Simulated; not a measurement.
**CuI (Marshite, F-43m): cost and accuracy of phonon frequencies**

Which level is worth its cost for the vibrations of CuI (Marshite, F-43m)?

Method: DFT LDA, scalar-relativistic, plane waves, PAW; PAW set soft_1, in the first sound run; inputs show where later runs differ.

Experimental background.

For CuI, zinc blende (gamma) (solution-grown single crystal, 10 K), “Determination of acoustic phonon anharmonicities via second-order Raman scattering in CuI” (2023, arxiv:2305.18931) gives, by first-order Raman scattering: Raman mode (TO at Gamma) 133.3 cm⁻¹ [the paper's Table II gives 132.2 cm-1 for the same TO mode at 9 K].

This is a report of a sequence of runs, with most program output left out.

The database entry behind the starting cell differs from later determinations by our own check (about 0.15 % long (mineral sample)), so it need not match the best structure at ambient conditions.

**1. The starting structure**

It takes space group F-43m (No. 216, cubic). The conventional cell has a = 6.063 Å, b = 6.063 Å, c = 6.063 Å, α = 90.00°, β = 90.00°, γ = 90.00°. Nearest to Cu lie 4 I at 2.63 Å. Nearest to I lie 4 Cu at 2.63 Å. Farther neighbours and most contacts between anions are not listed.

**2. Bringing the structure to rest**

The cell and atoms are relaxed, since residual forces and stress would shift the frequencies.

input.yaml

```yaml
crystal:
  lattice:
    - [0.0, 3.0315, 3.0315]
    - [3.0315, 0.0, 3.0315]
    - [3.0315, 3.0315, 0.0]
  atoms:
    - { symbol: Cu, position: [0.25, 0.25, 0.25] }
    - { symbol: I, position: [0.0, 0.0, 0.0] }
kpoints:
  mp_grid: { grid: [8, 8, 8] }
hamiltonian:
  xc: lda
  pseudopotentials: { kind: paw, paw: { folder: soft_1 }, xc_functional: pbe }
scf:
  occupations: { method: gaussian, width: 0.02 }
output:
  forces: true
  stress: true
  eigenvalues: true
relax:
  adjacent_minimum: "off"
  f_tol: 0.005
  max_steps: 80
  cell: { stress_tol: 0.05 }
```

Launch:

```sh
> dft run input.yaml --threads 8 --pin off --max-ram 16384MiB --backend cpu --events-out ev --progress --plain --runs-dir out
```

Wall time 2.7 s (8 threads of AMD EPYC 7B13 (Zen 3), shared host); peak memory 0.49 GiB.

The steps of the relaxation:

```
step  energy less that of the first step (eV)  largest force component (eV/Å)  pressure (GPa)  volume (Å³)
   1                                   0.0000                          0.0000           -4.44        55.72
   2                                  -0.0845                          0.0000            0.29        50.09
   3                                  -0.0846                          0.0000           -0.07        50.40
   4                                  -0.0846                          0.0000            0.00        50.34
  5*                                  -0.0827                          0.0000           -0.01        50.34
```

Relaxation steps marked * repeat the geometry before them on a plane-wave basis chosen anew for their cell, so energy and pressure can jump there.

The run keeps the 24 symmetry operations that it works with, so distortions that break them were not tested.

```
conventional cell, symmetrised  before  after  change
                         a (Å)   6.063  5.861  -3.3 %
                         b (Å)   6.063  5.861  -3.3 %
                         c (Å)   6.063  5.861  -3.3 %
              volume (Å³/atom)   27.86  25.17  -9.6 %
```

The relaxed structure:

```
Cu I
1.0
     0.00000    2.93068    2.93068
     2.93068    0.00000    2.93068
     2.93068    2.93068    0.00000
Cu I
1 1
Direct
  0.25000 0.25000 0.25000
  0.00000 0.00000 0.00000
```

Numbers from this step:

- pressure: -0.006430 GPa
- gap on the k-mesh: 1.225 eV
- volume per atom: 25.17 Å³
- direct gap on mesh: 1.225 eV

In this step the volume went from 27.86 to 25.17 Å³/atom.

**3. Bringing the structure to rest**

The relaxation is repeated from its end on the same settings, as a check that it has come to rest.

Changes to input.yaml since step 2:

```diff
@@ -2,5 +2,5 @@
   lattice:
-    - [0.0, 3.0315, 3.0315]
-    - [3.0315, 0.0, 3.0315]
-    - [3.0315, 3.0315, 0.0]
+    - [0.0, 2.9306765916, 2.9306765916]
+    - [2.9306765916, 0.0, 2.9306765916]
+    - [2.9306765916, 2.9306765916, 0.0]
   atoms:
```

Wall time 1.2 s (8 threads); peak memory 0.5 GiB.

Little changed from the start: no atom moved by 0.005 Å and no cell edge by 0.1 %.

This step gave:

* pressure: -0.006423 GPa

In this step the volume went from 25.17 to 25.17 Å³/atom.

**4. Tight relaxation, k-mesh 8×8×8**

Phonons need a cell at rest on their own settings, so the relaxation is repeated with tight tolerances on forces and stress, using the mesh and the filling of the phonon run that follows.

input.yaml, the sections that differ from step 3:

```yaml
scf:
  occupations: { method: fixed }
output:
  forces: true
  stress: true
  eigenvalues: true
  write_density: true
  write_potential: true
  elf: true
  volumetric_format: npy
relax:
  adjacent_minimum: "off"
  f_tol: 0.001
  max_steps: 60
  cell: { stress_tol: 0.01 }
# crystal, kpoints, hamiltonian: as in step 3
```

Elapsed: 1.3 s, on 8 threads; peak memory 0.5 GiB.

Little changed from the start: no atom moved by 0.005 Å and no cell edge by 0.1 %.

This step gave:

```
pressure : -0.006429 GPa
```

ELF in the ac plane of a cell with a along [110], b along [-110] and c along [001] of the cube at fractional y = 0.000, with atoms of Cu and I within 0.2 Å of it. It is the smooth field of the valence electrons, not physical close to the nuclei.

Ten even steps from '_' (0.01) to '@' (0.65), each cell a mean:
```
====%%@@==::::++@@%%======**@@##--::--##@@**==
++##@@**::::::::**@@##++**@@%%==::::::==%%@@**
@@@@##--::----::--%%@@@@@@@@++::::--::::++@@@@
@@##==::::%%##::::==##@@%%**--::==@@==::--**%%
==--::::::++++::::::--==----::::--##--::::----
....::::::::::::::::........::::::::::::::....
____..::::::::::::..______..::::::::::::::____
______..::::::::..__________....::::::....____
________........________________......________
______________________________________________
....________________........______________....
**++--..________..--++****==::__________::==**
@@@@%%==..____..==%%@@@@@@@@**::______::**@@@@
%%@@@@%%--____--%%@@@@%%%%@@@@++..__..**@@@@%%
==**@@@@++....++@@%%**==++##@@%%::__--%%@@##==
**==%%@@**::::**@@##==**==**@@%%--..==%%@@++==
```
Columns run along a (8.3 Å), rows up along c (5.9 Å), edges of the conventional cell, whose origin can differ from the input's. Atoms in or near the plane, at fractional coordinates: Cu at (0.75, 0.75), Cu at (0.25, 0.75), I at (0.50, 0.00), I at (0.00, 0.00).

Electrostatic potential energy in the ac plane of a cell with a along [110], b along [-110] and c along [001] of the cube at fractional y = 0.000, with atoms of Cu and I within 0.2 Å of it. With pseudopotentials it is smooth inside the atoms' cores, unlike the true potential.

Ten even steps from '_' (-45 eV) to '@' (14 eV), each cell a mean:
```
##----%%@@@@@@@@%%--==##**::**%%@@@@@@%%**::**
::--**%%##****##%%**::::::==##%%##**##%%##==::
++##%%##==....==%%%%##++**%%%%**::__::**%%##**
@@@@@@##..____..##@@@@@@@@@@%%==______==%%@@@@
@@@@@@##::____::##@@@@@@@@@@%%++______++%%@@@@
@@@@@@%%**----**%%@@@@@@@@@@@@##==::==##@@@@@@
@@@@@@@@@@%%%%@@@@@@@@@@@@@@@@@@%%%%%%@@@@@@@@
@@@@@@@@@@@@@@@@@@@@@@@@@@@@@@@@@@@@@@@@@@@@@@
@@@@@@@@@@@@@@@@@@@@@@@@@@@@@@@@@@@@@@@@@@@@@@
@@@@@@@@@@@@@@@@@@@@@@@@@@@@@@@@@@@@@@@@@@@@@@
@@@@@@@@@@@@@@@@@@@@@@@@@@@@@@@@@@@@@@@@@@@@@@
@@@@@@@@@@@@@@@@@@@@@@@@@@@@@@@@@@@@@@@@@@@@@@
%%%%@@@@@@@@@@@@@@@@%%%%%%@@@@@@@@@@@@@@@@@@%%
--++##@@@@@@@@@@@@##++--==**%%@@@@@@@@@@%%**==
==::++%%@@@@@@@@%%==::==----##@@@@@@@@@@##::--
@@==--%%@@@@@@@@##--++@@##::++@@@@@@@@%%++::##
```
Columns run along a (8.3 Å; values clipped at the 3rd and 97th percentile), rows up along c (5.9 Å), edges of the conventional cell, whose origin can differ from the input's. Atoms in or near the plane, at fractional coordinates: Cu at (0.75, 0.75), Cu at (0.25, 0.75), I at (0.50, 0.00), I at (0.00, 0.00).

Valence density in the ac plane of a cell with a along [110], b along [-110] and c along [001] of the cube at fractional y = 0.000, with atoms of Cu and I within 0.2 Å of it. It is the smooth field of the valence electrons, not physical close to the nuclei.

Ten steps, logarithmic in the rise over the least value, from '_' (0 e/Å³) to '@' (58 e/Å³), each cell a mean:
```
**++::..________..::++****--..__________..==**
==--......::::......--==--::......::......::==
........--****--..............::++**==........
______..++@@@@++..____________--##@@##--______
______..==%%%%==..____________::**%%**::______
________::====::______________..--==--..______
__________....____________________..__________
______________________________________________
______________________________________________
______________________________________________
______________________________________________
______________________________________________
..____________________....__________________..
::....____________....::::..______________..::
++==..____________..==++++::..__________..--++
**++::..________..::++****==..__________..==**
```
Columns run along a (8.3 Å), rows up along c (5.9 Å), edges of the conventional cell, whose origin can differ from the input's. Atoms in or near the plane, at fractional coordinates: Cu at (0.75, 0.75), Cu at (0.25, 0.75), I at (0.50, 0.00), I at (0.00, 0.00).

The forces vanish by symmetry and the pressure is -0.006 GPa, within the tolerances set. The cell now holds 25.17 Å³/atom.

**5. A first phonon run**

The phonons are first tried on the mesh that the gap suggested.

input.yaml, the sections that differ from step 4:

```yaml
output:
  eigenvalues: true
phonons:
  method: dfpt
  dielectric: true
  rigid_motions: translations
  raman: true
# crystal, kpoints, hamiltonian, scf: as in step 4
# relax: removed
```

Wall time 49 s (8 threads); peak memory 1.3 GiB; 5.8 min of CPU time.

This step gave:

```yaml
sum_rule_residual_before_enforcement: 4.89e-5 eV/Å²
miss_of_the_charge_sum_rule: 7.31e-4 e
estimated_error_of_the_dielectric_tensor: 0.02394
estimated_error_of_the_born_charges: 0.01989 e
point_group: -43m
highest_optical_mode_at_the_zone_centre_no_lo_to_term: 155.3 cm⁻¹
lowest_optical_zone_centre_mode: 155.3 cm⁻¹
mean_high_frequency_dielectric_constant: 6.819
largest_born_charge_third_of_the_trace: 0.9603 e
mean_static_dielectric_constant: 7.702
top_of_the_zone_centre_spectrum_with_the_field: 165.0 cm⁻¹
```

The highest optical mode at Γ without the field comes at 155.3 cm⁻¹, but the log warns of the mesh: “the force constants stand on the 8×8×8 k-mesh, whose period is 12.36 times the interband length at k = (0.0000, 0.0000, 0.0000), direct gap 1.225 eV, under 14: take them and everything formed from them as unconverged”.

**6. Relaxing to small forces for the phonons, k-mesh 12×12×12**

The k mesh is raised to 12×12×12 since a zone-centre run on the first mesh warned that it was too coarse for the force constants, and the cell is relaxed again on it.

input.yaml, the sections that differ from step 5:

```yaml
kpoints:
  mp_grid: { grid: [12, 12, 12] }
output:
  forces: true
  stress: true
  eigenvalues: true
relax:
  adjacent_minimum: "off"
  f_tol: 0.001
  max_steps: 60
  cell: { stress_tol: 0.01 }
# crystal, hamiltonian, scf: as in step 5
# phonons: removed
```

The job ended after 2.2 s (8 threads; peak memory 0.55 GiB).

Little changed from the start: no atom moved by 0.005 Å and no cell edge by 0.1 %.

This step gave:

```yaml
pressure: -0.009626 GPa
```

The forces vanish by symmetry and the pressure is -0.010 GPa, within the tolerances set. The cell now holds 25.17 Å³/atom.

**7. Phonons at this level, level LDA, PAW; PAW set soft 1**

Phonons at the base level, against which the other rungs are read.

Changes to input.yaml since step 6:

```diff
@@ -16,9 +16,7 @@
 output:
-  forces: true
-  stress: true
   eigenvalues: true
-relax:
-  adjacent_minimum: "off"
-  f_tol: 0.001
-  max_steps: 60
-  cell: { stress_tol: 0.01 }
+phonons:
+  method: dfpt
+  dielectric: true
+  rigid_motions: translations
+  raman: true
```

Elapsed: 2.2 min, on 8 threads; peak memory 2.1 GiB; 16 min of CPU time.

Numbers from this step:

- sum-rule residual before enforcement: 5.73e-5 eV/Å²
- miss of the charge sum rule: 8.71e-4 e
- estimated error of the dielectric tensor: 0.01814
- estimated error of the Born charges: 0.02003 e
- largest Born charge (third of the trace): 0.9604 e
- mean static dielectric constant: 7.701
- top of the zone-centre spectrum with the field: 165.1 cm⁻¹

Without the LO-TO term. Patterns of degenerate modes are one choice out of their space. Modes at Γ, with each element's share of the kinetic energy:

```
mode  frequency (cm⁻¹)  symmetry  Cu %  I %
   1               0.0  acoustic    33   67
   2               0.0  acoustic    33   67
   3               0.0  acoustic    33   67
   4             155.3        T2    67   33
   5             155.3        T2    67   33
   6             155.3        T2    67   33
```

Displacements in mode 6 (155.3 cm⁻¹), the largest set to 1:
```
Cu1  0.00  0.00  1.00
I2   0.00  0.00 -0.50
```

Optical modes at the zone centre, without and with the macroscopic field of the longitudinal modes; each column is sorted by frequency, so a row need not hold one and the same mode. Modes with and without the field, by row:

```
rank among optical modes  no field (cm⁻¹)  q along (1, 0, 0) (cm⁻¹)
                       1            155.3                     155.3
                       2            155.3                     155.3
                       3            155.3                     165.1
```

High-frequency dielectric tensor:

```
6.82 0.00 0.00
0.00 6.82 0.00
0.00 0.00 6.82
```

Born charge (rows field, columns displacement) (e), principal values of the symmetric part by kind of site:

```
atom  atoms with these values      low   middle     high     mean
 Cu1                        1   0.9604   0.9604   0.9604   0.9604
  I2                        1  -0.9604  -0.9604  -0.9604  -0.9604
```

In full for Cu1:

```
0.9604 0.0000 0.0000
0.0000 0.9604 0.0000
0.0000 0.0000 0.9604
```

Transverse modes. Infrared lines, with heights relative to the strongest:

```
position (cm⁻¹)  label  relative intensity
            155     T2                 100
```

Activity x (w_L - w)^4 (n + 1)/w, 532 nm, 300 K; the tensors are static ones, while 532 nm light lies above the computed direct gap, where resonance would change the heights; modes without the macroscopic field alone. Raman lines, with heights relative to the strongest:

```
position (cm⁻¹)  label  relative intensity
            155     T2                 100
```

The highest optical mode at Γ without the field is now 155.3 cm⁻¹, +0.0 cm⁻¹ against the first mesh.

The highest mode in this list at Γ, 155.3 cm⁻¹, has its largest share on Cu (67 % of the kinetic energy). The high-frequency dielectric tensor is isotropic, 6.82.

**8. Relaxation at the next level, level PBE, PAW; PAW set soft 1**

PBE is the common GGA; it tends to give cells a little large. The cell is relaxed at this level first, starting from the base cell; the level goes from LDA, PAW; PAW set soft_1 to PBE, PAW; PAW set soft_1.

This step: DFT PBE, scalar-relativistic, plane waves, PAW; PAW set soft_1.

input.yaml, the sections that differ from step 7:

```yaml
hamiltonian:
  xc: pbe
  pseudopotentials: { kind: paw, paw: { folder: soft_1 } }
output:
  forces: true
  stress: true
  eigenvalues: true
relax:
  adjacent_minimum: "off"
  f_tol: 0.001
  max_steps: 60
  cell: { stress_tol: 0.01 }
# crystal, kpoints, scf: as in step 7
# phonons: removed
```

It took 6.9 s on 8 threads; peak memory 0.59 GiB.

Relaxation path:

```
step  energy less that of the first step (eV)  largest force component (eV/Å)  pressure (GPa)  volume (Å³)
   1                                   0.0000                          0.0000            5.65        50.34
   2                                  -0.0879                          0.0000            0.64        55.28
   3                                  -0.0893                          0.0000            0.13        55.98
   4                                  -0.0893                          0.0000            0.00        56.16
  5*                                  -0.0911                          0.0000           -0.03        56.16
   6                                  -0.0911                          0.0000            0.00        56.12
  7*                                  -0.0911                          0.0000            0.00        56.12
```

Relaxation steps marked * repeat the geometry before them on a plane-wave basis chosen anew for their cell, so energy and pressure can jump there.

Forces are held to the 24 operations that the run works with; a distortion that breaks them can't arise in this run.

```
conventional cell, symmetrised  before  after   change
                         a (Å)   5.861  6.078   +3.7 %
                         b (Å)   5.861  6.078   +3.7 %
                         c (Å)   5.861  6.078   +3.7 %
              volume (Å³/atom)   25.17  28.06  +11.5 %
```

The relaxed structure:

```xyz
2
Lattice="0.0000 3.0388 3.0388 3.0388 0.0000 3.0388 3.0388 3.0388 0.0000" Properties=species:S:1:pos:R:3 pbc="T T T"
Cu    1.5194    1.5194    1.5194
I     0.0000    0.0000    0.0000
```

Numbers from this step:

| Property | Result |
| --- | --- |
| pressure | -4.72e-4 GPa |
| gap on the k-mesh | 1.100 eV |
| volume per atom | 28.06 Å³ |
| direct gap on mesh | 1.100 eV |

The volume is 28.06 Å³/atom, +11.5 % against the base level.

**9. Phonons at this level, level PBE, PAW; PAW set soft 1**

Phonons at this level's own cell.

input.yaml, the sections that differ from step 8:

```yaml
crystal:
  lattice:
    - [0.0, 3.0388137017, 3.0388137017]
    - [3.0388137017, 0.0, 3.0388137017]
    - [3.0388137017, 3.0388137017, 0.0]
  atoms:
    - { symbol: Cu, position: [0.25, 0.25, 0.25] }
    - { symbol: I, position: [0.0, 0.0, 0.0] }
output:
  eigenvalues: true
phonons:
  method: dfpt
  dielectric: true
  rigid_motions: translations
# kpoints, hamiltonian, scf: as in step 8
# relax: removed
```

Elapsed: 36 s, on 8 threads; peak memory 1.6 GiB.

The highest optical mode at the zone centre (no LO-TO term) is 122.7 cm⁻¹, -32.6 cm⁻¹ against the base run, at a volume +11.5 % from the base.

(Part 1 of 2 ends here.)

[Logs are printed without paths, hosts, clocks, repeated set-up lines and the standing remarks that a program may print on its own settings, such as how far it seeks lower states.]

[Hosts, paths, dates, database ids (printed as entryN), source tags and the programs' standing remarks are cut or masked in the printed files.]
